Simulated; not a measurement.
# What other settings do to the phonons of TlS (Pm-3m)

Which inputs matter for the phonons of TlS (Pm-3m), and which break the run?

Calculated with an electronic-structure code; DFT LDA, scalar-relativistic, plane waves, norm-conserving pseudopotentials.

## 1. The starting structure

It takes space group Pm-3m (No. 221, cubic). The conventional cell has a = 3.475 Å, b = 3.475 Å, c = 3.475 Å, α = 90.00°, β = 90.00°, γ = 90.00°. Nearest to Tl lie 8 S at 3.01 Å. S has 8 Tl at 3.01 Å nearest. Farther neighbours and most contacts between anions are not listed.

## 2. Linear response at the zone centre

The cell comes from relaxations at this level that are not shown. The zone centre comes first: it holds the modes that light can see, as far as symmetry allows. No field response is asked, since the mesh shows no gap.

Input file input.yaml:

```yaml
crystal:
  lattice:
    - [3.4754270831, 0.0, 0.0]
    - [0.0, 3.4754270831, 0.0]
    - [0.0, 0.0, 3.4754270831]
  atoms:
    - { symbol: Tl, position: [0.5, 0.5, 0.5] }
    - { symbol: S, position: [0.0, 0.0, 0.0] }
kpoints:
  mp_grid: { grid: [12, 12, 12] }
hamiltonian:
  xc: lda
  pseudopotentials: { kind: nc }
scf:
  occupations: { method: methfessel_paxton, width: 0.15 }
output:
  eigenvalues: true
phonons:
  method: dfpt
```

On the command line:

```
> dft run input.yaml --threads 4 --pin off --max-ram 7168MiB --backend cpu --events-out ev --progress --plain --runs-dir out
```

Output:

```text
Engine: dft, aarch64-unknown-linux-gnu
Pseudopotentials: kind: nc
Pseudopotential: Tl, nc, valence charge 13, recommended cutoff 843.552974 eV (normal), Tl.nc.paw (PseudoDojo's, or run here from an input of PseudoDojo's: the run reads no file of this project's for it)
Pseudopotential: S, nc, valence charge 6, recommended cutoff 734.707429 eV (normal), S.nc.paw (PseudoDojo's, or run here from an input of PseudoDojo's: the run reads no file of this project's for it)
Functional definition: SPW92
  exchange = slater_x
  correlation = pw_c
Crystal: 2 atoms, lattice volume = 41.978 Å³
Basis set: ecut = 843.552974 eV, 2325 PW (Γ), exchange–correlation on 72×72×72 points (8 copies of the dense FFT grid, shifted against one another)
Bands: 14, of which v1, the nominal top of the filled ones, is band 10 counted from 1 (9 counted from 0)
Symmetry: 48 space group operations
k-points: 196 of 1728 (irreducible under 8 space group operations, time reversal used)
Non-local potential: Tl, projectors of the file, l = 0: 2, l = 1: 2, l = 2: 2
Non-local potential: S, projectors of the file, l = 0: 2, l = 1: 2, l = 2: 2
Initial density: superposition of atomic densities (chi_scale 0.1, normalization cell, long waves kept (reshape's long-wave potential 0.00 eV rms))
Initial wavefunctions: pseudopotential atomic-orbital guess
Functional: x = slater, c = lda
SCF iter   1: F=—  HF=-1952.048532 eV  |F-HF|=—  |Δ(HF+E_count)|=         —  Δρ=1.80e-2  dr2=1.24e-1  ethr=3.10e-3  ⟨swp⟩=6.5  Hψ=17953  notcnv=0
preconditioner: auto → none  [metal: Δε(μ)=0.034 eV  Ē_g=13.921 eV  σ=0.150 eV  W_gap=0.19  n_scr=6 (ndim 8)  ℏωp=25.0 eV  f_vac=0.000  D(μ)=1.34/eV (n_scr^D=6)  sad-step TF]
SCF iter   2: F=—  HF=-1952.015949 eV  |F-HF|=—  |Δ(HF+E_count)|=   3.26e-2  S|Δr|=    0.00e0  Δρ=8.43e-3  dr2=2.55e-2  ethr=6.55e-4  ⟨swp⟩=1.0  Hψ=4315  notcnv=0
SCF iter   3: F=—  HF=-1952.009233 eV  |F-HF|=—  |Δ(HF+E_count)|=   6.72e-3  S|Δr|=    0.00e0  Δρ=1.19e-3  dr2=5.23e-4  ethr=1.34e-4  ⟨swp⟩=2.4  Hψ=4395  notcnv=0
SCF iter   4: F=—  HF=-1952.009079 eV  |F-HF|=—  |Δ(HF+E_count)|=   1.54e-4  S|Δr|=    0.00e0  Δρ=3.18e-4  dr2=5.66e-5  ethr=2.75e-6  ⟨swp⟩=2.0  Hψ=3935  notcnv=0
SCF iter   5: F=—  HF=-1952.009063 eV  |F-HF|=—  |Δ(HF+E_count)|=   1.64e-5  S|Δr|=    0.00e0  Δρ=4.76e-5  dr2=9.77e-7  ethr=2.98e-7  ⟨swp⟩=2.2  Hψ=3817  notcnv=0
SCF iter   6: F=—  HF=-1952.009065 eV  |F-HF|=—  |Δ(HF+E_count)|=   2.40e-6  S|Δr|=    0.00e0  Δρ=7.14e-6  dr2=7.84e-9  ethr=5.14e-9  ⟨swp⟩=2.6  Hψ=4616  notcnv=0
SCF iter   7: F=—  HF=-1952.009065 eV  |F-HF|=—  |Δ(HF+E_count)|=  6.47e-10  S|Δr|=    0.00e0  Δρ=4.43e-7  dr2=4.83e-11  ethr=4.13e-11  ⟨swp⟩=2.6  Hψ=4821  notcnv=0
SCF iter   8: F=-1952.009065 eV  HF=-1952.009065 eV  |F-HF|=6.82e-13  |Δ(HF+E_count)|=  4.55e-12  S|Δr|=    0.00e0  Δρ=2.18e-8  dr2=9.99e-14  ethr=1.00e-12  ⟨swp⟩=9.2  Hψ=17329  notcnv=0
SCF 1 converged in 8 iterations: F = -1952.009065 eV  dr2 = 9.99e-14
DFPT response loops at Γ: preconditioner auto → Kerker (q_TF=auto, 2.391 Å⁻¹) (partly filled bands, converged f_vac=0.000); β = 1.00, the filter's whole step (`scf.mixing.beta` (0.50) is not read by the response loops under this deck's `scf.mixing.preconditioner`; to damp them name `kerker` or `kerker_dos`, under which they read `scf.mixing.beta`, and type it under 1.00, their step now; both keys bind the ground state too); Broyden in place of MSR1
SCF converged after 8 iterations
Stability not checked: this state was not tested for a lower state beside it, because cold or Methfessel-Paxton smearing, or corrected tetrahedra, fill the levels in a way that the test cannot read (fill_not_monotonic; see scf.lower_state_search)
Free energy (F): -1952.009065 eV
Harris-Foulkes:  -1952.009065 eV  (|F-HF|=6.82e-13)
Internal energy: -1952.008044 eV  (E = F + TS)
E sigma→0 (E₀):  -1952.008810 eV
Entropy (-TS):   -0.001021 eV (-0.510 meV/atom)
Fermi energy:    9.698685 eV
Step filling:    the computed levels leave a gap of 0.0000 eV = 0.0 smearing widths at the electron count; against every level under it full and every level over it empty, smearing changes F+E_penalty+E_count by -1.481 meV and its σ→0 estimate by -1.226 meV
--- Per-component energies (eV) ---
  E_band       = 36.346974
  E_kinetic    = 960.582042
  E_local      = -887.962983  (includes V_loc(G=0)·N_el)
  E_nonlocal   = -245.827711
  E_hartree    = 287.539207
  E_xc         = -602.213426
  E_vxc        = -365.522792  (∫ρ·V_xc dr)
  E_ewald      = -1464.125174
  E_smearing   = -0.001021  (= −TS)
  E_closure    = -0.000000  (closes the sum)
  Σ components = -1952.009065   (vs F -1952.009065, Δ=0.00e0)
--- Band table (eV; the first three rows and the last of 196) ---
  k-point 0: bands = [... 6 lower, 5.7504, 8.4466, 8.4466, 8.4466, 16.3605, 16.3605, 19.5646, 19.5646]
  k-point 1: bands = [... 6 lower, 5.4450, 8.5166, 8.5166, 8.6265, 16.3841, 16.4735, 19.2328, 19.2328]
  k-point 2: bands = [... 6 lower, 4.7354, 8.7156, 8.7156, 9.0294, 16.2982, 16.4517, 18.4427, 18.4427]
  k-point 195: bands = [... 6 lower, 7.7564, 7.7731, 7.7731, 7.7731, 10.6815, 10.6815, 10.6815, 26.1074]
--- Phonons (Γ-DFPT): 2 representative perturbations + reference, on 196 of 1728 k-points (Σ response iterations 6) ---
  k mesh reduced under 8 symmetry operations, with k and −k counted as one. Each operation leaves every solved perturbation unchanged. A smaller set is not used because it would not reduce the number of displacements times k-points to solve
  ASR residual: 2.224e-5 → 0.000e0 eV/Å²; symmetrization residual: 1.006e-6 eV/Å²
  ASR residual per site (eV/Å²): 2.22e-5 1.19e-5
  Γ frequencies (cm⁻¹): 0.00 0.00 0.00 64.47 64.47 64.47
  non-analytic LO–TO correction: not included (Born effective charges unavailable; polar crystals: no LO–TO splitting at Γ)
```

Run time: 17 s. Hardware: 4 threads of Arm Neoverse V2, shared host; peak memory 0.94 GiB; 63 s of CPU time.

Reading the cycles: dr2 is the Hartree energy of the density residual (eV), the measure of convergence; HF is the Harris–Foulkes estimate of the energy, which meets the free energy F at convergence.

Numbers from this step:

- volume per atom: 20.99 Å³
- gap on the k-mesh: 0 eV
- sum-rule residual before enforcement: 2.22e-5 eV/Å²
- point group: m-3m
- highest optical mode at the zone centre (no LO-TO term): 64.47 cm⁻¹
- lowest optical zone-centre mode: 64.47 cm⁻¹

Patterns of degenerate modes are one choice out of their space. The modes at Γ (shares of kinetic energy by element, %):

```tsv
mode	frequency (cm⁻¹)	symmetry	Tl %	S %
1	0.0	acoustic	86	14
2	0.0	acoustic	86	14
3	0.0	acoustic	86	14
4	64.5	T1u	14	86
5	64.5	T1u	14	86
6	64.5	T1u	14	86
```

Displacements in mode 5 (64.5 cm⁻¹), the largest set to 1:
```
Tl1  0.00  0.00 -0.16
S2   0.00  0.00  1.00
```

Before it was imposed, the acoustic sum rule was missed by 2.2e-5 eV/Å². Small misses are needed for a sound result but don't prove that mesh and cutoff are converged. The lowest optical mode is real, 64.5 cm⁻¹.

## 3. Response at finite wavevector

Stability and thermal properties need the whole zone. Linear response on a 4×4×4 q mesh gives force constants as far as a supercell of that size would.

Edit input.yaml of step 2 so:

```diff
@@ -19 +19,8 @@
   method: dfpt
+  qmesh: [4, 4, 4]
+  temperatures: { t_max: 1000, t_step: 50 }
+  qpath:
+    path:
+      - [[0.0, 0.0, 0.0], [0.0, 0.5, 0.0], [0.5, 0.5, 0.0], [0.0, 0.0, 0.0], [0.5, 0.5, 0.5], [0.0, 0.5, 0.0]]
+      - [[0.5, 0.5, 0.5], [0.5, 0.5, 0.0]]
+    npoints: 10
```

Output:

```text
[...]
Crystal: 2 atoms, lattice volume = 41.978 Å³
Basis set: ecut = 843.552974 eV, 2325 PW (Γ), exchange–correlation on 72×72×72 points (8 copies of the dense FFT grid, shifted against one another)
Bands: 14, of which v1, the nominal top of the filled ones, is band 10 counted from 1 (9 counted from 0)
Symmetry: 48 space group operations
k-points: 84 of 1728
[...]
SCF iter   1: F=—  HF=-1952.048578 eV  |F-HF|=—  |Δ(HF+E_count)|=         —  Δρ=1.80e-2  dr2=1.24e-1  ethr=3.10e-3  ⟨swp⟩=6.5  Hψ=7677  notcnv=0
[...]
SCF iter   8: F=-1952.009065 eV  HF=-1952.009065 eV  |F-HF|=4.55e-13  |Δ(HF+E_count)|=  1.07e-11  S|Δr|=    0.00e0  Δρ=2.24e-8  dr2=1.12e-13  ethr=1.00e-12  ⟨swp⟩=9.2  Hψ=7472  notcnv=0
SCF 1 converged in 8 iterations: F = -1952.009065 eV  dr2 = 1.12e-13
phonons: the bands overlap, so this run is a metal and interpolates without the dipole-dipole term. If the crystal is really an insulator or semiconductor, its LO-TO splitting is missing
NSCF: frozen V_eff on 84 k-points
WARN: eigensolver did not converge in 17 slots of this pass, the one above among them; of largest residual over every band (k=75): 1 band(s) unlocked (lowest unlocked band 13, counted from 0; max residual 3.66e-2 eV among the unlocked bands, 3.66e-2 eV over every band); of lowest unlocked band (k=1): band 13
[...]
DFPT response loops at q = (0, 0, 0) (fractional): preconditioner auto → Kerker (q_TF=auto, 2.391 Å⁻¹) (partly filled bands, converged f_vac=0.000); β = 1.00, the filter's whole step (`scf.mixing.beta` (0.50) is not read by the response loops under this deck's `scf.mixing.preconditioner`; to damp them name `kerker` or `kerker_dos`, under which they read `scf.mixing.beta`, and type it under 1.00, their step now; both keys bind the ground state too); Broyden in place of MSR1
[...]
SCF converged after 8 iterations
[...]
Free energy (F): -1952.009065 eV
[...]
Internal energy: -1952.008044 eV  (E = F + TS)
E sigma→0 (E₀):  -1952.008810 eV
Entropy (-TS):   -0.001021 eV (-0.510 meV/atom)
Fermi energy:    9.698685 eV
[...]
--- Band table (eV; the first three rows and the last of 84) ---
  k-point 0: bands = [... 6 lower, 5.7504, 8.4466, 8.4466, 8.4466, 16.3605, 16.3605, 19.5646, 19.5646]
  k-point 1: bands = [... 6 lower, 5.4450, 8.5166, 8.5166, 8.6265, 16.3841, 16.4735, 19.2328, 19.2328]
  k-point 2: bands = [... 6 lower, 4.7354, 8.7156, 8.7156, 9.0294, 16.2982, 16.4517, 18.4427, 18.4427]
  k-point 83: bands = [... 6 lower, 7.7564, 7.7731, 7.7731, 7.7731, 10.6815, 10.6815, 10.6815, 26.1074]
--- Phonons (Γ-DFPT): 2 representative perturbations + reference (Σ response iterations 4) ---
  ASR residual: 7.164e-5 → 0.000e0 eV/Å²; symmetrization residual: 1.541e-6 eV/Å²
  ASR residual per site (eV/Å²): 5.40e-5 7.16e-5
  Γ frequencies (cm⁻¹): 0.00 0.00 0.00 64.47 64.47 64.47
--- Phonons (arbitrary-q DFPT): 10 irreducible q on the 4×4×4 mesh ---
  q = [0.0000, 0.0000, 0.0000] (star 1, of the zone-centre solve; hermiticity 7.28e-6, symmetrization 5.65e-14): -0.00 -0.00 0.00 64.47 64.47 64.47
  q = [0.0000, 0.0000, 0.2500] (star 6, 4 solved perturbations in 1848 linear systems a pass and spin channel, the states on 588 of 1728 k-point pairs; hermiticity 4.94e-7, symmetrization 1.96e-12, the responses' own estimated error 7.2e-5 eV/Å²): -52.18 -52.18 24.35 24.35 64.47 141.98
[...]
q = [0.0000, 0.2500, -0.5000] (star 12, 6 solved perturbations on 588 of 1728 k-point pairs; hermiticity 6.76e-7, symmetrization 5.82e-14, the responses' own estimated error 7.0e-5 eV/Å²): -109.02 18.01 49.32 79.64 145.76 163.54
[...]
sum rule: each row above includes the acoustic sum rule's correction from the zone centre's row sums; it moved no ω² by more than (0.78 cm⁻¹)²
  mesh force constants: q→R imaginary residual 2.02e-18; ASR residual 7.164e-5 → 0.000e0 eV/Å²; symmetrization residual 1.554e-15 eV/Å²
  interpolated dispersion: 62 rows × 6 modes
  density of states and harmonic sums: on the 20×20×20 q-mesh, interpolated from the force constants of a 4×4×4 supercell (no non-analytic term)
  largest difference from the sums on the solved wave vectors: F 6.13e-2 eV, S 7.51e-5 and C_V 2.21e-5 eV/K
  zero-point energy: 0.029769 eV/cell   skipped modes (ω ≤ 0): 197, of them read as no rigid motion or as one in doubt: 194 (6.360e-1 modes/cell left out, lowest -129.75 cm⁻¹)   left out of the sums: 1.06e-1 of the cell's modes: C_V's classical limit lies that fraction below 3 k_B per atom; for a crystal, a wire or a layer, F and S can be off by more, and a phonons.interpolated_qmesh denser along its periods is the remedy for the sampling
```

The job ended after 5.9 min (4 threads; peak memory 3.1 GiB).

Numbers from this step:

```yaml
sum_rule_residual_before_enforcement: 7.16e-5 eV/Å²
lowest_frequency_on_the_path: -129.8 cm⁻¹
highest_frequency_on_the_path_or_at_a_solved_wavevector: 195.8 cm⁻¹
lowest_mode_on_the_q_mesh_acoustic_modes_at_gamma_apart: -129.8 cm⁻¹
```

Frequencies (cm⁻¹) solved at each irreducible wavevector; negative means imaginary. Frequencies by wavevector, by row:

```tsv
q in reciprocal lattice units	star	mode 1	mode 2	mode 3	mode 4	mode 5	mode 6
0 0 0	1	0	0	0	64.5	64.5	64.5
0 0 0.25	6	-52.2	-52.2	24.4	24.4	64.5	142
0 0 -0.5	3	-50.2	-50.2	25.6	25.6	89.5	147.3
0 0.25 0.25	12	-104.8	20.3	48.5	67.6	118	156.6
0 0.25 -0.5	12	-109	18	49.3	79.6	145.8	163.5
0 -0.5 -0.5	3	-129.8	-12.3	65.8	65.8	195.8	195.8
0.25 0.25 0.25	8	51.9	51.9	62.8	114.1	148.2	148.2
0.25 0.25 -0.5	12	46.1	55.8	75.1	131.1	133.1	167.4
0.25 -0.5 -0.5	6	52.4	69	69	134.1	183	183
-0.5 -0.5 -0.5	1	72.4	72.4	72.4	183.8	183.8	183.8
```

Symmetry leaves 10 wavevectors to solve. The lowest mode among them, the acoustic zeros apart, lies at q = (0, -0.5, -0.5) and is imaginary, 129.8i cm⁻¹, so the energy falls along it.

## 4. Test: a key typed from memory

The change under test: a key typed from memory. Against the base run the input also has no q mesh and a cap on SCF iterations.

input.yaml, the sections that differ from step 3:

```yaml
scf:
  occupations: { method: methfessel_paxton, width: 0.15 }
  max_iter: 60
phonons:
  method: dfpt
  nq: [2, 2, 2]
# crystal, kpoints, hamiltonian, output: as in step 3
```

Output:

```text
Error: YAML parse error: error: line 21 column 3: unknown field `nq`, expected one of method, supercell, amplitude, qpath, qmesh, interpolated_qmesh, qpoints, eigenvectors, temperatures, dr2_threshold, exx_dynamical_matrix_threshold, symmetry_images, mixed_precision, dielectric, raman, dynamical_quadrupoles, non_analytic_term, field_mesh, carrier_screening, isolated, response_accuracy, lo_to_directions, rigid_motions [...]
  --> <input>:21:3
   |
19 | phonons:
20 |   method: dfpt
21 |   nq: [2, 2, 2]
   |   ^ unknown field `nq`, expected one of method, supercell, amplitude, qpath, qmesh, interpolated_qmesh, qpoints, eigenvectors, temperatures, dr2_threshold, exx_dynamical_matrix_threshold, symmetry_images, mixed_precision, dielectric, raman, dynamical_quadrupoles, non_analytic_term, field_mesh, carrier_screening, isolated, response_accuracy, lo_to_directions, rigid_motions, displaced_sites, displacement_patterns, masses, electron_phonon_deformation_potentials, third_order, lattice_thermal_conductivity, electrical_resistivity, superconductivity, electron_phonon_force_constants, electron_occupations, carrier_mobility, self_consistent, thermal_expansion, commensurate_couplings
```

Run time: 0.01 s. Hardware: 4 threads; peak memory 0.17 GiB.

The input was rejected at the start.

The program's message: “Error: YAML parse error: error: line 21 column 3: unknown field `nq`, expected one of method, supercell, amplitude, qpath, qmesh, interpolated_qmesh, qpoints, eigenvectors, temperatures, dr2_threshold …”

A key was misspelt on purpose.

## 5. Test: symmetry off

The change under test: symmetry off. The result should not change, only the cost. Against the base run the input also has no q mesh.

input.yaml, the sections that differ from step 4:

```yaml
crystal:
  lattice:
    - [3.4754270831, 0.0, 0.0]
    - [0.0, 3.4754270831, 0.0]
    - [0.0, 0.0, 3.4754270831]
  atoms:
    - { symbol: Tl, position: [0.5, 0.5, 0.5] }
    - { symbol: S, position: [0.0, 0.0, 0.0] }
  symmetry: { detect: false }
scf:
  occupations: { method: methfessel_paxton, width: 0.15 }
phonons:
  method: dfpt
# kpoints, hamiltonian, output: as in step 4
```

Output:

```text
Engine: dft, aarch64-unknown-linux-gnu
Pseudopotentials: kind: nc
Pseudopotential: Tl, nc, valence charge 13, recommended cutoff 843.552974 eV (normal), Tl.nc.paw (PseudoDojo's, or run here from an input of PseudoDojo's: the run reads no file of this project's for it)
Pseudopotential: S, nc, valence charge 6, recommended cutoff 734.707429 eV (normal), S.nc.paw (PseudoDojo's, or run here from an input of PseudoDojo's: the run reads no file of this project's for it)
Functional definition: SPW92
  exchange = slater_x
  correlation = pw_c
Crystal: 2 atoms, lattice volume = 41.978 Å³
Basis set: ecut = 843.552974 eV, 2325 PW (Γ), exchange–correlation on 72×72×72 points (8 copies of the dense FFT grid, shifted against one another)
Bands: 14, of which v1, the nominal top of the filled ones, is band 10 counted from 1 (9 counted from 0)
Symmetry: 1 space group operations
k-points: 868 of 1728 (time reversal used)
Non-local potential: Tl, projectors of the file, l = 0: 2, l = 1: 2, l = 2: 2
Non-local potential: S, projectors of the file, l = 0: 2, l = 1: 2, l = 2: 2
Initial density: superposition of atomic densities (chi_scale 0.1, normalization cell, long waves kept (reshape's long-wave potential 0.00 eV rms))
Initial wavefunctions: pseudopotential atomic-orbital guess
Functional: x = slater, c = lda
SCF iter   1: F=—  HF=-1952.048534 eV  |F-HF|=—  |Δ(HF+E_count)|=         —  Δρ=1.80e-2  dr2=1.24e-1  ethr=3.10e-3  ⟨swp⟩=6.5  Hψ=79144  notcnv=0
preconditioner: auto → none  [metal: Δε(μ)=0.034 eV  Ē_g=13.921 eV  σ=0.150 eV  W_gap=0.19  n_scr=6 (ndim 8)  ℏωp=25.0 eV  f_vac=0.000  D(μ)=1.34/eV (n_scr^D=6)  sad-step TF]
SCF iter   2: F=—  HF=-1952.015951 eV  |F-HF|=—  |Δ(HF+E_count)|=   3.26e-2  S|Δr|=    0.00e0  Δρ=8.43e-3  dr2=2.55e-2  ethr=6.55e-4  ⟨swp⟩=1.0  Hψ=19120  notcnv=0
SCF iter   3: F=—  HF=-1952.009238 eV  |F-HF|=—  |Δ(HF+E_count)|=   6.71e-3  S|Δr|=    0.00e0  Δρ=1.20e-3  dr2=5.23e-4  ethr=1.34e-4  ⟨swp⟩=2.4  Hψ=19549  notcnv=0
SCF iter   4: F=—  HF=-1952.009081 eV  |F-HF|=—  |Δ(HF+E_count)|=   1.57e-4  S|Δr|=    0.00e0  Δρ=3.18e-4  dr2=5.60e-5  ethr=2.75e-6  ⟨swp⟩=2.1  Hψ=17453  notcnv=0
SCF iter   5: F=—  HF=-1952.009066 eV  |F-HF|=—  |Δ(HF+E_count)|=   1.55e-5  S|Δr|=    0.00e0  Δρ=4.75e-5  dr2=9.75e-7  ethr=2.95e-7  ⟨swp⟩=2.2  Hψ=16914  notcnv=0
SCF iter   6: F=—  HF=-1952.009065 eV  |F-HF|=—  |Δ(HF+E_count)|=   6.96e-7  S|Δr|=    0.00e0  Δρ=7.10e-6  dr2=7.72e-9  ethr=5.13e-9  ⟨swp⟩=2.7  Hψ=20469  notcnv=0
SCF iter   7: F=—  HF=-1952.009065 eV  |F-HF|=—  |Δ(HF+E_count)|=  5.72e-10  S|Δr|=    0.00e0  Δρ=4.59e-7  dr2=5.94e-11  ethr=4.06e-11  ⟨swp⟩=2.6  Hψ=21425  notcnv=0
SCF iter   8: F=-1952.009065 eV  HF=-1952.009065 eV  |F-HF|=6.82e-12  |Δ(HF+E_count)|=  7.05e-12  S|Δr|=    0.00e0  Δρ=1.24e-7  dr2=8.17e-12  ethr=1.00e-12  ⟨swp⟩=9.6  Hψ=81664  notcnv=0
SCF 1 converged in 8 iterations: F = -1952.009065 eV  dr2 = 8.17e-12
DFPT response loops at Γ: preconditioner auto → Kerker (q_TF=auto, 2.391 Å⁻¹) (partly filled bands, converged f_vac=0.000); β = 1.00, the filter's whole step (`scf.mixing.beta` (0.50) is not read by the response loops under this deck's `scf.mixing.preconditioner`; to damp them name `kerker` or `kerker_dos`, under which they read `scf.mixing.beta`, and type it under 1.00, their step now; both keys bind the ground state too); Broyden in place of MSR1
```

The job ended after 87 s (4 threads; peak memory 3.2 GiB).

The run was cut off at the time limit after its SCF cycle had converged; no result of it is taken.

The program's message: “Warning: RAYON_NUM_THREADS=4”

(Continued in part 2 of 2.)

[Logs are printed without paths, hosts, clocks, repeated set-up lines and the standing remarks that a program may print on its own settings, such as how far it seeks lower states.]

[Hosts, paths, dates, database ids (printed as entryN), source tags and the programs' standing remarks are cut or masked in the printed files.]
